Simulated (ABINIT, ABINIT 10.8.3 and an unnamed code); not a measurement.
# Do two plane-wave codes agree on CsHgF3 (Pm-3m)?

At matched settings, how closely do two programs agree for CsHgF3 (Pm-3m)?

Calculated with ABINIT 10.8.3 and the unnamed code; LDA and many-body steps on it, plane waves.

### 1. The structure

It takes space group Pm-3m (No. 221, cubic). Conventional cell: a = 4.570 Å, b = 4.570 Å, c = 4.570 Å, α = 90.00°, β = 90.00°, γ = 90.00°. Nearest to Cs lie 12 F at 3.23 Å. Hg has 6 F at 2.29 Å nearest. Nearest to F lie 2 Hg at 2.29 Å and 4 Cs at 3.23 Å. Farther neighbours and most contacts between anions are not listed.

The cell and positions come from the Crystallography Open Database and are kept as given unless a step says otherwise. Spin-orbit coupling is left out unless a step names it.

### 2. Empty states on the mesh, 2×2×2 mesh, 105 bands

This step: ABINIT 10.8.3; DFT, LDA, plane waves, norm-conserving pseudopotentials.

The sums over transitions need many empty states on a uniform mesh; this step solves for them.

run.abi

```
acell 3*1.0 Angstrom
rprim 
  4.570000000000 0.000000000000 0.000000000000
  0.000000000000 4.570000000000 0.000000000000
  0.000000000000 0.000000000000 4.570000000000
ntypat 3
znucl 55 80 9
natom 5
typat 1 2 3 3 3
xred 
  0.000000000000 0.000000000000 0.000000000000
  0.500000000000 0.500000000000 0.500000000000
  0.000000000000 0.500000000000 0.500000000000
  0.500000000000 0.000000000000 0.500000000000
  0.500000000000 0.500000000000 0.000000000000
pp_dirpath "pseudos"
pseudos "Cs.upf, Hg.upf, F.upf"
ecut 36
ngkpt 2 2 2
nshiftk 1
shiftk 0 0 0
kptopt 1
chksymbreak 0
irdden 1
istwfk *1
nband 105
prtvol 0
optdriver 6
gwr_task "HDIAGO"
paral_kgb 0
occopt 1
indata_prefix "in"
outdata_prefix "out"
tmpdata_prefix "tmp"
```

Run with:

```bash
> OMP_NUM_THREADS=1 mpirun -n 56 abinit run.abi > log
```

What it wrote:

```text
.Version 10.8.3 of ABINIT. v10.8.2 released Aug 2026.

 Symmetries : space group Pm -3 m (#221); Bravais cP (primitive cubic)
[... echo of the input left out ...]
== DATASET  1 ==================================================================
-   mpi_nproc: 56, omp_nthreads: 1 (-1 if OMP is not activated)

--- !DatasetInfo
iteration_state: {dtset: 1, }
dimensions: {natom: 5, nkpt: 4, mband: 105, nsppol: 1, nspinor: 1, nspden: 1, mpw: 6704, }
cutoff_energies: {ecut:  36.0, pawecutdg:  -1.0, }
[...]
Indirect band gap semiconductor
 Fundamental gap:     0.445 (eV)
   VBM:     2.484 (eV) at k: [ 5.0000E-01,  5.0000E-01,  5.0000E-01]
   CBM:     2.929 (eV) at k: [ 0.0000E+00,  0.0000E+00,  0.0000E+00]
 Direct gap:         2.582 (eV) at k: [ 0.0000E+00,  0.0000E+00,  0.0000E+00]

== END DATASET(S) ==============================================================
================================================================================

 -outvars: echo values of variables after computation  --------
           etotal      0.0000000000E+00
            nband         105
             nkpt           4
          spgroup         221
 [... the other variables as echoed above ...]

 Calculation completed.
```

Run time: 54 s. Hardware: 56 MPI ranks of Arm Neoverse N1, host not shared; peak memory 32 GiB.

This step gave:

| Item | Value |
| --- | --- |
| gap | 0.4452 eV |
| k of the valence top | 0.5, 0.5, 0.5 |
| k of the conduction bottom | 0, 0, 0 |
| least direct gap | 2.582 eV |
| k points computed | 4 |
| lowest point of the top converged band, above the valence top | 40.88 eV |

On this mesh the gap is 0.445 eV.

The density comes from a self-consistent run that is not shown.

### 3. Screening, 2×2×2 mesh, 97 bands, screening to 122.5 eV

The RPA dielectric matrix is built and inverted for each q.

This step: RPA screening on LDA, plane waves, norm-conserving pseudopotentials.

Edit run.abi of step 2 so:

```diff
@@ -23,10 +23,12 @@
 chksymbreak 0
-irdden 1
 istwfk *1
-nband 105
-prtvol 0
-optdriver 6
-gwr_task "HDIAGO"
-paral_kgb 0
 occopt 1
+irdwfk 1
+optdriver 3
+nband 97
+ecuteps 4.5
+inclvkb 2
+awtr 1
+symchi 1
+fftalg 112
 indata_prefix "in"
```

What it wrote:

```text
.Version 10.8.3 of ABINIT. v10.8.2 released Aug 2026.

 Symmetries : space group Pm -3 m (#221); Bravais cP (primitive cubic)
[... echo of the input left out ...]
== DATASET  1 ==================================================================
-   mpi_nproc: 56, omp_nthreads: 1 (-1 if OMP is not activated)

--- !DatasetInfo
iteration_state: {dtset: 1, }
dimensions: {natom: 5, nkpt: 4, mband: 97, nsppol: 1, nspinor: 1, nspden: 1, mpw: 6704, }
cutoff_energies: {ecut:  36.0, pawecutdg:  -1.0, }
electrons: {nelect:   5.00000000E+01, charge:   0.00000000E+00, occopt:   1.00000000E+00, tsmear:   1.00000000E-02, }

 SCREENING: Calculation of the susceptibility and dielectric matrices

 Based on a program developped by R.W. Godby, V. Olevano, G. Onida, and L. Reining.
 Incorporated in ABINIT by V. Olevano, G.-M. Rignanese, and M. Torrent.
.Using double precision arithmetic ; gwpc =  8

[... cell and pseudopotentials left out ...]
--------------------------------------------------------------------------------

 ==== K-mesh for the wavefunctions ====
 Number of points in the irreducible wedge :     4
[... list of points left out ...]
 Together with 48 symmetry operations and time-reversal symmetry
 yields     8 points in the full Brillouin Zone.

 ==== Q-mesh for the screening function ====
 Number of points in the irreducible wedge :     4
[... list of points left out ...]
 Together with 48 symmetry operations and time-reversal symmetry
 yields     8 points in the full Brillouin Zone.

 setmesh: FFT mesh size selected  =    32x   32x   32
          total number of points  =        32768

 vcoul_init : cutoff-mode = AUXILIARY_FUNCTION
 q-points for optical limit:   1
     1)      0.000010    0.000020    0.000030

- screening: taking advantage of time-reversal symmetry
- Maximum band index for partially occupied states nbvw = 25
- Remaining bands to be divided among processors   nbcw = 72
- Number of bands treated by each node ~1

 Number of electrons calculated from density =   50.0000; Expected =   50.0000
 average of density, n =  0.077629
 r_s =    1.4542
 omega_plasma =   26.8762 [eV]

 calculating chi0 at frequencies [eV] :
  1    0.000000E+00    0.000000E+00
  2    0.000000E+00    2.687621E+01

--------------------------------------------------------------------------------
  q-point number  1        q = ( 0.000000, 0.000000, 0.000000) [r.l.u.]
--------------------------------------------------------------------------------
[... chi0 elements left out ...]
 For q-point:  0.000010 0.000020 0.000030
  dielectric constant =   3.3564
  dielectric constant without local fields =   3.6180

  Average fulfillment of the sum rule on Im[epsilon] for q-point    1 :     42.72  [%]
[... wings left out ...]
  q-point number  2        q = ( 0.500000, 0.000000, 0.000000) [r.l.u.]
--------------------------------------------------------------------------------
[... chi0 elements left out ...]
  Average fulfillment of the sum rule on Im[epsilon] for q-point    2 :     52.18  [%]

 [... 2 further q-points ...]
```

The job ended after 12 s (56 MPI ranks; peak memory 10 GiB).

Numbers from this step:

```yaml
eps_infinity_with_local_fields_on_this_mesh_along_the_program_s_q_direction: 3.356
the_same_without_local_fields: 3.618
plasma_frequency: 26.88 eV
plane_waves_in_the_screening_matrix: 305
```

Local fields lower ε∞ by 7 %. On a Γ-centred mesh this coarse the value itself is usually too large, while a short band sum pulls it down.

### 4. ABINIT, norm-conserving, Godby-Needs plasmon pole

The self-energy is evaluated for the states that the input lists, and the levels follow from it, in one-shot runs by the linearised quasiparticle equation.

This step: G0W0 on LDA, plane waves, norm-conserving pseudopotentials.

Edit run.abi of step 3 so:

```diff
@@ -26,9 +26,18 @@
 irdwfk 1
-optdriver 3
+optdriver 4
 nband 97
+gwcalctyp 0
+ecutsigx 36
+symsigma 1
+nkptgw 2
+kptgw 
+  0.5000000000 0.5000000000 0.0000000000
+  0.0000000000 0.0000000000 0.0000000000
+bdgw 
+  23 27
+  23 28
 ecuteps 4.5
-inclvkb 2
-awtr 1
-symchi 1
-fftalg 112
+irdscr 1
+ppmodel 1
+fftgw 11
 indata_prefix "in"
```

What it wrote:

```text
.Version 10.8.3 of ABINIT. v10.8.2 released Aug 2026.

 Symmetries : space group Pm -3 m (#221); Bravais cP (primitive cubic)
[... echo of the input left out ...]
== DATASET  1 ==================================================================
-   mpi_nproc: 56, omp_nthreads: 1 (-1 if OMP is not activated)

--- !DatasetInfo
iteration_state: {dtset: 1, }
dimensions: {natom: 5, nkpt: 4, mband: 97, nsppol: 1, nspinor: 1, nspden: 1, mpw: 6704, }
cutoff_energies: {ecut:  36.0, pawecutdg:  -1.0, }
electrons: {nelect:   5.00000000E+01, charge:   0.00000000E+00, occopt:   1.00000000E+00, tsmear:   1.00000000E-02, }

 SIGMA: Calculation of the GW corrections

 Based on a program developped by R.W. Godby, V. Olevano, G. Onida, and L. Reining.
 Incorporated in ABINIT by V. Olevano, G.-M. Rignanese, and M. Torrent.
.Using double precision arithmetic ; gwpc =  8

[... cell and pseudopotentials left out ...]
--------------------------------------------------------------------------------

 ==== K-mesh for the wavefunctions ====
 Number of points in the irreducible wedge :     4
[... list of points left out ...]
 Together with 48 symmetry operations and time-reversal symmetry
 yields     8 points in the full Brillouin Zone.

 ==== Q-mesh for screening function ====
 Number of points in the irreducible wedge :     4
[... list of points left out ...]
 Together with 48 symmetry operations and time-reversal symmetry
 yields     8 points in the full Brillouin Zone.

 vcoul_init : cutoff-mode = AUXILIARY_FUNCTION
 q-points for optical limit:   1
     1)      0.000010    0.000020    0.000030
 setmesh: FFT mesh size selected  =    25x   25x   25
          total number of points  =        15625

 Number of electrons calculated from density =   50.0000; Expected =   50.0000
 average of density, n =  0.077629
 r_s =    1.4542
 omega_plasma =   26.8762 [eV]

 === KS Band Gaps ===
  >>>> For spin  1
   Minimum direct gap =   2.5823 [eV], located at k-point      :   0.0000  0.0000  0.0000
   Fundamental gap    =   0.4452 [eV], Top of valence bands at :   0.5000  0.5000  0.5000
                                       Bottom of conduction at :   0.0000  0.0000  0.0000
 SIGMA fundamental parameters:
 PLASMON POLE MODEL  1
 number of plane-waves for SigmaX                 6667
 number of plane-waves for SigmaC and W            305
 number of plane-waves for wavefunctions          6667
 number of bands                                    97
 number of independent spin polarizations            1
 number of spinorial components                      1
 number of k-points in IBZ                           4
 number of q-points in IBZ                           4
 number of symmetry operations                      48
 number of k-points in BZ                            8
 number of q-points in BZ                            8
 number of frequencies for dSigma/dE                 9
 frequency step for dSigma/dE [eV]                0.25
 number of omega for Sigma on real axis              0
 max omega for Sigma on real axis  [eV]           0.00
 zcut for avoiding poles [eV]                     0.10

 EPSILON^-1 parameters (SCR file):
 dimension of the eps^-1 matrix on file            305
 dimension of the eps^-1 matrix used               305
 number of plane-waves for wavefunctions          6667
 number of bands                                    97
 number of q-points in IBZ                           4
 number of frequencies                               2
 number of real frequencies                          1
 number of imag frequencies                          1

 matrix elements of self-energy operator (all in [eV])

 Perturbative Calculation

--- !SelfEnergy_ee
iteration_state: {dtset: 1, }
kpoint     : [   0.500,    0.500,    0.000, ]
spin       : 1
KS_gap     :    4.095
QP_gap     :    6.255
Delta_QP_KS:    2.159
data: !SigmaeeData |
     Band     E0 <VxcDFT>   SigX SigC(E0)      Z dSigC/dE  Sig(E)    E-E0       E
       23   0.449 -22.195 -29.531   6.162   0.770  -0.298 -23.099  -0.904  -0.455
       24   0.449 -22.195 -29.531   6.162   0.770  -0.298 -23.099  -0.904  -0.455
       25   2.484 -24.708 -29.994   4.918   0.791  -0.263 -25.000  -0.292   2.192
       26   6.579 -18.573 -13.879  -2.381   0.808  -0.238 -16.705   1.867   8.447
       27  10.255 -10.770  -5.904  -2.962   0.855  -0.169  -9.142   1.628  11.883

--- !SelfEnergy_ee
iteration_state: {dtset: 1, }
kpoint     : [   0.000,    0.000,    0.000, ]
spin       : 1
KS_gap     :    2.582
QP_gap     :    5.074
Delta_QP_KS:    2.492
data: !SigmaeeData |
     Band     E0 <VxcDFT>   SigX SigC(E0)      Z dSigC/dE  Sig(E)    E-E0       E
       23   0.347 -21.417 -28.701   6.071   0.764  -0.310 -22.343  -0.927  -0.579
       24   0.347 -21.417 -28.701   6.071   0.764  -0.310 -22.343  -0.927  -0.579
       25   0.347 -21.417 -28.701   6.071   0.764  -0.310 -22.343  -0.927  -0.579
       26   2.929 -13.755  -9.034  -2.861   0.842  -0.188 -12.189   1.565   4.495
       27   8.932  -8.337  -3.578  -3.151   0.868  -0.151  -6.941   1.396  10.328
       28   8.932  -8.337  -3.578  -3.151   0.868  -0.151  -6.941   1.396  10.328

== END DATASET(S) ==============================================================
================================================================================

 -outvars: echo values of variables after computation  --------
           etotal      0.0000000000E+00
            nband          97
             nkpt           4
          spgroup         221
 [... the other variables as echoed above ...]

 Calculation completed.
```

Run time: 6.5 s. Hardware: 56 MPI ranks; peak memory 7 GiB; 5.9 min of CPU time.

Numbers from this step:

```yaml
g0w0_gap_on_the_points_computed: 2.303 eV
starting_gap_on_the_mesh: 0.4452 eV
k_of_the_valence_top: 0.5, 0.5, 0
k_of_the_conduction_bottom: 0, 0, 0
z_at_the_valence_top: 0.791
z_at_the_conduction_bottom: 0.842
least_direct_g0w0_gap_on_the_computed_points: 5.074 eV
```

The gap on the mesh goes from 0.45 eV to 2.30 eV, a correction of +1.86 eV.

(Continued in part 2 of 2.)

[Paths, hosts, dates, memory and timing lines, banners, echoed tables and standing remarks are left out of the program output.]

[Logs are printed without paths, hosts, clocks, repeated set-up lines and the standing remarks that a program may print on its own settings, such as how far it seeks lower states.]

[Runs of the session that timed out or met a known fault of the program may be left out.]

[Hosts, paths, dates, database ids (printed as entryN), source tags and the programs' standing remarks are cut or masked in the printed files.]

[G0W0 gaps are taken among the corrected bands and points alone; a level outside them can change the order at an edge.]

[Where the unnamed code stands beside ABINIT at settings called matched, ABINIT's density can come from a denser mesh and the files from another edition; pairs whose starting gaps differed by over 0.03 eV were left out, so agreement reads better than it is.]
